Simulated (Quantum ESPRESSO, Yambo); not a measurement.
# LiTaO3 (R3c): Bethe-Salpeter spectra with Yambo, part 2 of 3

Aim: the absorption spectrum of LiTaO3 (R3c) with electron-hole interaction, and what each part of the kernel does.

Quantum ESPRESSO 7.5 and Yambo 5.3.0; LDA and many-body steps on it, plane waves. Known limits of the many-body steps: not at the basis limit; no spin-orbit coupling; bindings not settled in the k mesh.

So far. Step 4 (Screening and self-energy, 4×4×4 mesh, 189 bands …): The gap on the mesh goes from 3.82 eV to 5.76 eV, a correction of +1.94 eV. Step 5 (Excitons): The lowest state lies at 5.208 eV, 0.550 eV under the direct gap.

## (6) Triplet (no exchange term)

Level of this step: Bethe-Salpeter equation on LDA with a scissors shift, plane waves, norm-conserving pseudopotentials (Yambo).

Contents of bse4.in:

```
optics
bss
bse
em1s
dipoles
rim_cut
RandQpts= 1000000
RandGvec= 1 RL
Chimod= "HARTREE"
BSKmod= "SEX"
BSEmod= "resonant"
BSSmod= "d"
BSENGexx= 1 RL
BSENGBlk= 6 Ry
% BSEQptR
 1 | 1 |
%
% BSEBands
 26 | 40 |
%
% BEnRange
 0 | 9 | eV
%
% BDmRange
 0.1 | 0.1 | eV
%
BEnSteps= 181
% BLongDir
 1 | 0 | 0 |
%
% BndsRnXs
 1 | 106 |
%
NGsBlkXs= 6 Ry
% LongDrXs
 1 | 1 | 1 |
%
% KfnQP_E
 1.941 | 1.0 | 1.0 |
%
WRbsWF
```

Launch:

```sh
$ OMP_NUM_THREADS=2 mpirun -n 2 yambo -F bse4.in -J bse4,bse3_W -C bse4 > bse4.log
```

What it wrote:

```text
 Yambo, version 5.3.0

 [02] CORE Variables Setup
 =========================

  [... cell, symmetries and grids as in the set-up ...]

  [02.05] Energies & Occupations
  ==============================

  [X] === General ===
  [X] Electronic Temperature                        :  0.000000  0.000000 [eV K]
  [X] Bosonic    Temperature                        :  0.000000  0.000000 [eV K]
  [X] Finite Temperature mode                       : no
  [X] El. density                                   :  0.64338E+24 [cm-3]
  [X] Fermi Level                                   :  7.176938 [eV]

  [X] === Gaps and Widths ===
  [X] Conduction Band Min                           :  3.816912 [eV]
  [X] Valence Band Max                              :  0.000000 [eV]
  [X] Filled Bands                                  :   34
  [X] Empty Bands                                   :   35  189
  [X] Direct Gap                                    :  3.816912 [eV]
  [X] Direct Gap localized at k                     :  1
  [X] Indirect Gap                                  :  3.816912 [eV]
  [X] Indirect Gap between kpts                     :  1  1
  [X] Last valence band width                       :  0.296142 [eV]
  [X] 1st conduction band width                     :  1.376699 [eV]

 [03] Transferred momenta grid and indexing
 ==========================================

 IBZ Q-points                                      :  14
 BZ  Q-points                                      :   64

 K/Q-points units:
 rlu = crystal or reduced units; cc = cartesian coordinates; iku = interal k-units

 Q [ 1]         [rlu]:  0.000000  0.000000  0.000000
 Q [ 2]         [rlu]: -0.10058E-16 -0.10058E-16  0.25000
 Q [ 3]         [rlu]:  0.20117E-16  0.20117E-16 -0.50000
[...]
[K+QP] === Gaps and Widths ===
  [K+QP] Conduction Band Min                        :  5.757912 [eV]
  [K+QP] Valence Band Max                           :  0.000000 [eV]
  [K+QP] Filled Bands                               :   34
  [K+QP] Empty Bands                                :   35  189
  [K+QP] Direct Gap                                 :  5.757912 [eV]
  [K+QP] Direct Gap localized at k                  :  1
  [K+QP] Indirect Gap                               :  5.757912 [eV]
  [K+QP] Indirect Gap between kpts                  :  1  1
  [K+QP] Last valence band width                    :  0.296142 [eV]
  [K+QP] 1st conduction band width                  :  1.376699 [eV]

  [coarse-grid] Minimum Bare Gap        [ev]:  3.816912
  [coarse-grid] Minimum Gap Correction  [ev]:  1.941000

  Eqp @ K [ 1]
  -66.82710 -66.82254 -41.43875 -41.43551 -33.49479 -33.49479 -33.45924 -33.38299
  -33.38299 -33.32740 -17.04632 -16.10386 -16.10386 -15.10115 -14.94341 -14.94341
  -4.770568 -4.676648 -4.676648 -4.336328 -4.336328 -4.050611 -2.321227 -2.321227
[...]
Eqp @ K [ 2]
[...]
Eqp @ K [ 3]
[...]
Eqp @ K [ 8]
[...]
Eqp @ K [ 9]
[...]
[... 37 further rows ...]
   18.72877  19.30818  19.84726  20.63415  20.90399  21.51052  22.25385  22.63490
   22.96652  23.60889  23.88831  24.80236  25.66998  26.25997  26.97790  27.95328

 [06] Dipoles
 ============

  [06.01] Setup: observables and procedures
  =========================================

  [WARNING] [r,Vnl^pseudo] included in position and velocity dipoles.

  [WARNING] In case H contains other non local terms, these are neglected

 [07] Static Dielectric Matrix
 =============================

    [08.01.05.02] Main kernel loop
    ==============================

    [08.01.05.03] Wave-Function Phases
    ==================================

    [BSE] WF phases found       :  83.88889 [o/o]

   [08.01.06] BSE solver(s) @q1
   ============================

   [08.01.07] Diago Solver @q1
   ===========================

 [11] Game Over & Game summary
```

The lowest triplet lies at 5.126 eV; without spin-orbit coupling triplets are dark, so no spectrum is read.

The program warns that the window of bands cuts a degenerate level, which breaks the symmetry of states and spectrum.

## (7) Beyond Tamm-Dancoff

bse5.in, as its differences from bse4.in of step 6:

```diff
@@ -10,5 +10,5 @@
 BSKmod= "SEX"
-BSEmod= "resonant"
+BSEmod= "coupling"
 BSSmod= "d"
-BSENGexx= 1 RL
+BSENGexx= 30 Ry
 BSENGBlk= 6 Ry
@@ -18,3 +18,3 @@
 % BSEBands
- 26 | 40 |
+ 29 | 40 |
 %
```

Launch:

```sh
$ OMP_NUM_THREADS=2 mpirun -n 2 yambo -F bse5.in -J bse5,bse3_W -C bse5 > bse5.log
```

What it wrote:

```text
 Yambo, version 5.3.0

 [02] CORE Variables Setup
 =========================

  [... cell, symmetries and grids as in the set-up ...]

  [02.05] Energies & Occupations
  ==============================

  [X] === General ===
  [X] Electronic Temperature                        :  0.000000  0.000000 [eV K]
  [X] Bosonic    Temperature                        :  0.000000  0.000000 [eV K]
  [X] Finite Temperature mode                       : no
  [X] El. density                                   :  0.64338E+24 [cm-3]
  [X] Fermi Level                                   :  7.176938 [eV]

  [X] === Gaps and Widths ===
  [X] Conduction Band Min                           :  3.816912 [eV]
  [X] Valence Band Max                              :  0.000000 [eV]
  [X] Filled Bands                                  :   34
  [X] Empty Bands                                   :   35  189
  [X] Direct Gap                                    :  3.816912 [eV]
  [X] Direct Gap localized at k                     :  1
  [X] Indirect Gap                                  :  3.816912 [eV]
  [X] Indirect Gap between kpts                     :  1  1
  [X] Last valence band width                       :  0.296142 [eV]
  [X] 1st conduction band width                     :  1.376699 [eV]

 [03] Transferred momenta grid and indexing
 ==========================================

 IBZ Q-points                                      :  14
 BZ  Q-points                                      :   64

 K/Q-points units:
 rlu = crystal or reduced units; cc = cartesian coordinates; iku = interal k-units

 Q [ 1]         [rlu]:  0.000000  0.000000  0.000000
 Q [ 2]         [rlu]: -0.10058E-16 -0.10058E-16  0.25000
 Q [ 3]         [rlu]:  0.20117E-16  0.20117E-16 -0.50000
[...]
[K+QP] Conduction Band Min                        :  5.757912 [eV]
  [K+QP] Valence Band Max                           :  0.000000 [eV]
  [K+QP] Filled Bands                               :   34
  [K+QP] Empty Bands                                :   35  189
  [K+QP] Direct Gap                                 :  5.757912 [eV]
  [K+QP] Direct Gap localized at k                  :  1
  [K+QP] Indirect Gap                               :  5.757912 [eV]
  [K+QP] Indirect Gap between kpts                  :  1  1
  [K+QP] Last valence band width                    :  0.296142 [eV]
  [K+QP] 1st conduction band width                  :  1.376699 [eV]

  [coarse-grid] Minimum Bare Gap        [ev]:  3.816912
  [coarse-grid] Minimum Gap Correction  [ev]:  1.941000

  Eqp @ K [ 1]
  -66.82710 -66.82254 -41.43875 -41.43551 -33.49479 -33.49479 -33.45924 -33.38299
  -33.38299 -33.32740 -17.04632 -16.10386 -16.10386 -15.10115 -14.94341 -14.94341
  -4.770568 -4.676648 -4.676648 -4.336328 -4.336328 -4.050611 -2.321227 -2.321227
[...]
Eqp @ K [ 2]
[...]
Eqp @ K [ 3]
[...]
Eqp @ K [ 8]
[...]
Eqp @ K [ 9]
[...]
[... 37 further rows ...]
   18.72877  19.30818  19.84726  20.63415  20.90399  21.51052  22.25385  22.63490
   22.96652  23.60889  23.88831  24.80236  25.66998  26.25997  26.97790  27.95328

 [06] Dipoles
 ============

  [06.01] Setup: observables and procedures
  =========================================

  [WARNING] [r,Vnl^pseudo] included in position and velocity dipoles.

  [WARNING] In case H contains other non local terms, these are neglected

 [07] Static Dielectric Matrix
 =============================

    [08.01.05.02] Main kernel loop
    ==============================

    [08.01.05.03] Wave-Function Phases
    ==================================

    [BSE] WF phases found       :  83.23413 [o/o]

   [08.01.06] BSE solver(s) @q1
   ============================

   [08.01.07] Diago Solver @q1
   ===========================

   [WARNING] Parallel non-herm diag not yet implemented. Switching to LK

 [11] Game Over & Game summary
```

Numbers from this step:

| Quantity | Value |
| --- | --- |
| transitions in the window | 2304 |
| direct gap of the transition levels | 5.758 eV |
| lowest state | 5.225 eV |
| first strong exciton (over a fiftieth of the strongest listed) | 5.271 eV |
| binding of the lowest state below the direct gap | 0.5332 eV |
| Coulomb term of one mesh cell | 0.4341 eV |

The binding is 1.2 times the screened Coulomb term of one mesh cell (0.43 eV), so it is not shown settled.

The lowest state lies at 5.225 eV, 0.533 eV under the direct gap.

The ε₂ has structure finer than the step of the table below, so its rows give means over 0.25 eV, whole bins alone (the curve runs from 0 to 9 eV). Peaks (eV: height): BSE 5.800: 9.39, 8.800: 3.01; no electron-hole interaction 6.400: 6.51, 6.800: 7.56, 7.550: 7.69.

Field along x; broadening 0.1 eV; transition window only. Limits: finite bands, cutoff and mesh; no spin-orbit coupling; exciton not shown settled in the k mesh. The ε₂ by photon energy; means over each step:

| photon energy (eV) | BSE | no electron-hole interaction |
| --- | --- | --- |
| 0.25 | 0.00184 | 0.00139 |
| 0.50 | 0.00372 | 0.00280 |
| 0.75 | 0.00568 | 0.00425 |
| 1.00 | 0.00776 | 0.00577 |
| 1.25 | 0.0100 | 0.00738 |
| 1.50 | 0.0125 | 0.00912 |
| 1.75 | 0.0153 | 0.0110 |
| 2.00 | 0.0185 | 0.0131 |
| 2.25 | 0.0222 | 0.0155 |
| 2.50 | 0.0266 | 0.0182 |
| 2.75 | 0.0320 | 0.0213 |
| 3.00 | 0.0388 | 0.0250 |
| 3.25 | 0.0474 | 0.0294 |
| 3.50 | 0.0587 | 0.0348 |
| 3.75 | 0.0742 | 0.0415 |
| 4.00 | 0.0964 | 0.0499 |
| 4.25 | 0.130 | 0.0610 |
| 4.50 | 0.187 | 0.0761 |
| 4.75 | 0.297 | 0.0975 |
| 5.00 | 0.585 | 0.130 |
| 5.25 | 1.99 | 0.185 |
| 5.50 | 5.96 | 0.303 |
| 5.75 | 8.46 | 0.661 |
| 6.00 | 6.05 | 1.82 |
| 6.25 | 5.95 | 4.36 |
| 6.50 | 4.41 | 5.93 |
| 6.75 | 3.61 | 7.02 |
| 7.00 | 3.82 | 6.80 |
| 7.25 | 3.05 | 5.89 |
| 7.50 | 2.54 | 7.32 |
| 7.75 | 1.92 | 6.60 |
| 8.00 | 1.33 | 5.16 |
| 8.25 | 1.17 | 4.39 |
| 8.50 | 1.54 | 2.50 |
| 8.75 | 2.48 | 1.57 |

The program warns that the window of bands cuts a degenerate level, which breaks the symmetry of states and spectrum.

## (8) Finite momentum (q 2)

bse6.in, as its differences from bse5.in of step 7:

```diff
@@ -10,3 +10,3 @@
 BSKmod= "SEX"
-BSEmod= "coupling"
+BSEmod= "resonant"
 BSSmod= "d"
@@ -15,6 +15,6 @@
 % BSEQptR
- 1 | 1 |
+ 2 | 2 |
 %
 % BSEBands
- 29 | 40 |
+ 27 | 40 |
 %
```

Launch:

```sh
$ OMP_NUM_THREADS=2 mpirun -n 2 yambo -F bse6.in -J bse6,bse3_W -C bse6 > bse6.log
```

What it wrote:

```text
 Yambo, version 5.3.0

 [02] CORE Variables Setup
 =========================

  [... cell, symmetries and grids as in the set-up ...]

  [02.05] Energies & Occupations
  ==============================

  [X] === General ===
  [X] Electronic Temperature                        :  0.000000  0.000000 [eV K]
  [X] Bosonic    Temperature                        :  0.000000  0.000000 [eV K]
  [X] Finite Temperature mode                       : no
  [X] El. density                                   :  0.64338E+24 [cm-3]
[...]
[06] Dipoles
 ============

  [06.01] Setup: observables and procedures
  =========================================

  [WARNING] [r,Vnl^pseudo] included in position and velocity dipoles.

  [WARNING] In case H contains other non local terms, these are neglected

 [07] Static Dielectric Matrix
 =============================

    [08.01.05.02] Main kernel loop
    ==============================

    [08.01.05.03] Wave-Function Phases
    ==================================

    [BSE] WF phases found       :  83.67347 [o/o]

   [08.01.06] BSE solver(s) @q2
   ============================

   [08.01.07] Diago Solver @q2
   ===========================

 [11] Game Over & Game summary
```

Numbers from this step:

```
transitions in the window                                      : 3072
lowest state                                                   : 5.251 eV
first strong exciton (over a fiftieth of the strongest listed) : 5.251 eV
```

The lowest state lies at 5.251 eV.

The program warns that the window of bands cuts a degenerate level, which breaks the symmetry of states and spectrum.

## (9) Finite momentum (q 3)

bse7.in, as its differences from bse6.in of step 8:

```diff
@@ -15,3 +15,3 @@
 % BSEQptR
- 2 | 2 |
+ 3 | 3 |
 %
```

Launch:

```sh
$ OMP_NUM_THREADS=2 mpirun -n 2 yambo -F bse7.in -J bse7,bse3_W -C bse7 > bse7.log
```

What it wrote:

```text
 Yambo, version 5.3.0

 [02] CORE Variables Setup
 =========================

  [... cell, symmetries and grids as in the set-up ...]

  [02.05] Energies & Occupations
  ==============================

  [X] === General ===
  [X] Electronic Temperature                        :  0.000000  0.000000 [eV K]
  [X] Bosonic    Temperature                        :  0.000000  0.000000 [eV K]
  [X] Finite Temperature mode                       : no
  [X] El. density                                   :  0.64338E+24 [cm-3]
[...]
[06] Dipoles
 ============

  [06.01] Setup: observables and procedures
  =========================================

  [WARNING] [r,Vnl^pseudo] included in position and velocity dipoles.

  [WARNING] In case H contains other non local terms, these are neglected

 [07] Static Dielectric Matrix
 =============================

    [08.01.05.02] Main kernel loop
    ==============================

    [08.01.05.03] Wave-Function Phases
    ==================================

    [BSE] WF phases found       :  83.67347 [o/o]

   [08.01.06] BSE solver(s) @q3
   ============================

   [08.01.07] Diago Solver @q3
   ===========================

 [11] Game Over & Game summary
```

This step gave:

- transitions in the window: 3072
- lowest state: 5.348 eV
- first strong exciton (over a fiftieth of the strongest listed): 5.388 eV

The lowest state lies at 5.348 eV.

Longitudinal response along q; broadening 0.1 eV; transition window only; momentum transfer q number 3. Limits: finite bands, cutoff and mesh; no spin-orbit coupling; exciton not shown settled in the k mesh. ε₂ against photon energy; read off at these points:

| photon energy (eV) | BSE | no electron-hole interaction |
| --- | --- | --- |
| 0.000 | 0.00493 | 0.00476 |
| 0.250 | 0.00528 | 0.00509 |
| 0.500 | 0.00568 | 0.00545 |
| 0.750 | 0.00611 | 0.00585 |
| 1.000 | 0.00661 | 0.00630 |
| 1.250 | 0.00716 | 0.00681 |
| 1.500 | 0.00780 | 0.00738 |
| 1.750 | 0.00852 | 0.00803 |
| 2.000 | 0.00935 | 0.00877 |
| 2.250 | 0.0103 | 0.00961 |
| 2.500 | 0.0115 | 0.0106 |
| 2.750 | 0.0128 | 0.0117 |
| 3.000 | 0.0144 | 0.0131 |
| 3.250 | 0.0164 | 0.0147 |
| 3.500 | 0.0188 | 0.0166 |
| 3.750 | 0.0219 | 0.0189 |
| 4.000 | 0.0260 | 0.0218 |
| 4.250 | 0.0315 | 0.0255 |
| 4.500 | 0.0395 | 0.0302 |
| 4.750 | 0.0524 | 0.0365 |
| 5.000 | 0.0781 | 0.0455 |
| 5.250 | 0.168 | 0.0588 |
| 5.500 | 0.532 | 0.0815 |
| 5.750 | 0.498 | 0.132 |
| 6.000 | 0.885 | 0.352 |
| 6.250 | 1.33 | 0.638 |
| 6.500 | 1.59 | 1.15 |
| 6.750 | 1.94 | 1.78 |
| 7.000 | 2.25 | 2.51 |
| 7.250 | 2.77 | 3.05 |
| 7.500 | 3.21 | 3.79 |
| 7.750 | 3.27 | 4.15 |
| 7.850 | 3.27 | 4.43 |
| 8.000 | 3.42 | 3.85 |
| 8.050 | 3.49 | 3.79 |
| 8.250 | 2.80 | 3.93 |
| 8.500 | 2.12 | 3.21 |
| 8.750 | 1.64 | 2.50 |
| 9.000 | 1.33 | 1.55 |

The program warns that the window of bands cuts a degenerate level, which breaks the symmetry of states and spectrum.

## (10) RPA with local fields (no direct term)

Contents of bse8.in:

```
optics
bss
bse
em1s
dipoles
rim_cut
RandQpts= 1000000
RandGvec= 1 RL
Chimod= "HARTREE"
BSKmod= "HARTREE"
BSEmod= "resonant"
BSSmod= "h"
BSENGexx= 30 Ry
BSENGBlk= 6 Ry
% BSEQptR
 1 | 1 |
%
% BSEBands
 24 | 43 |
%
% BEnRange
 0 | 11 | eV
%
% BDmRange
 0.1 | 0.1 | eV
%
BEnSteps= 111
% BLongDir
 1 | 0 | 0 |
%
% BndsRnXs
 1 | 106 |
%
NGsBlkXs= 6 Ry
% LongDrXs
 1 | 1 | 1 |
%
% KfnQP_E
 1.941 | 1.0 | 1.0 |
%
BSHayTrs= -0.02
```

Launch:

```sh
$ OMP_NUM_THREADS=2 mpirun -n 2 yambo -F bse8.in -J bse8,bse3_W -C bse8 > bse8.log
```

What it wrote:

```text
 Yambo, version 5.3.0

 [02] CORE Variables Setup
 =========================

  [... cell, symmetries and grids as in the set-up ...]

  [02.05] Energies & Occupations
  ==============================

  [X] === General ===
  [X] Electronic Temperature                        :  0.000000  0.000000 [eV K]
  [X] Bosonic    Temperature                        :  0.000000  0.000000 [eV K]
  [X] Finite Temperature mode                       : no
  [X] El. density                                   :  0.64338E+24 [cm-3]
[...]
[08.02] BSE solver(s) @q1
  =========================

  [08.03] Haydock Solver in the optics basis @q1 using the hermitian scheme
  =========================================================================

  Accuracy (requested)      : -0.020000 [o/o]

  [WARNING] [EPS_extend] Possible inaccuracy in the EPS prolungation

  [WARNING] [EPS_extend] Possible inaccuracy in the EPS prolungation

  [WARNING] [EPS_extend] Possible inaccuracy in the EPS prolungation

[...]
[WARNING] [EPS_extend] Possible inaccuracy in the EPS prolungation

  [WARNING] [EPS_extend] Possible inaccuracy in the EPS prolungation
  Iterations                :  118

 [11] Game Over & Game summary
```

Numbers from this step:

| Property | Result |
| --- | --- |
| transitions in the window | 6336 |
| direct gap of the transition levels | 5.758 eV |

Field along x; broadening 0.1 eV; transition window only. Limits: finite bands, cutoff and mesh; no spin-orbit coupling. ε₂ against photon energy; read off at these points:

| photon energy (eV) | BSE | no electron-hole interaction |
| --- | --- | --- |
| 0.00 | 0.0126 | 0.0146 |
| 0.50 | 0.0143 | 0.0167 |
| 1.00 | 0.0164 | 0.0193 |
| 1.50 | 0.0190 | 0.0226 |
| 2.00 | 0.0224 | 0.0268 |
| 2.50 | 0.0269 | 0.0325 |
| 3.00 | 0.0329 | 0.0403 |
| 3.50 | 0.0415 | 0.0516 |
| 4.00 | 0.0545 | 0.0690 |
| 4.50 | 0.0761 | 0.0986 |
| 5.00 | 0.118 | 0.157 |
| 5.50 | 0.243 | 0.330 |
| 6.00 | 1.21 | 1.88 |
| 6.50 | 4.33 | 5.97 |
| 7.00 | 5.43 | 7.50 |
| 7.50 | 6.24 | 9.28 |
| 7.60 | 6.77 | 9.47 |
| 7.90 | 7.45 | 8.45 |
| 8.00 | 6.46 | 7.12 |
| 8.50 | 4.09 | 4.11 |
| 9.00 | 3.14 | 3.14 |
| 9.50 | 2.48 | 2.05 |
| 10.00 | 2.02 | 1.82 |
| 10.50 | 2.19 | 1.60 |
| 11.00 | 4.32 | 5.10 |

The program warns that the window of bands cuts a degenerate level, which breaks the symmetry of states and spectrum.

(Part 2 of 3 ends here.)

[Paths, hosts, dates, memory and timing lines, banners, echoed tables and standing remarks are left out of the program output.]

[Logs are printed without paths, hosts, clocks, repeated set-up lines and the standing remarks that a program may print on its own settings, such as how far it seeks lower states.]

[Runs of the session that timed out or met a known fault of the program may be left out.]

[Hosts, paths, dates, database ids (printed as entryN), source tags and the programs' standing remarks are cut or masked in the printed files.]
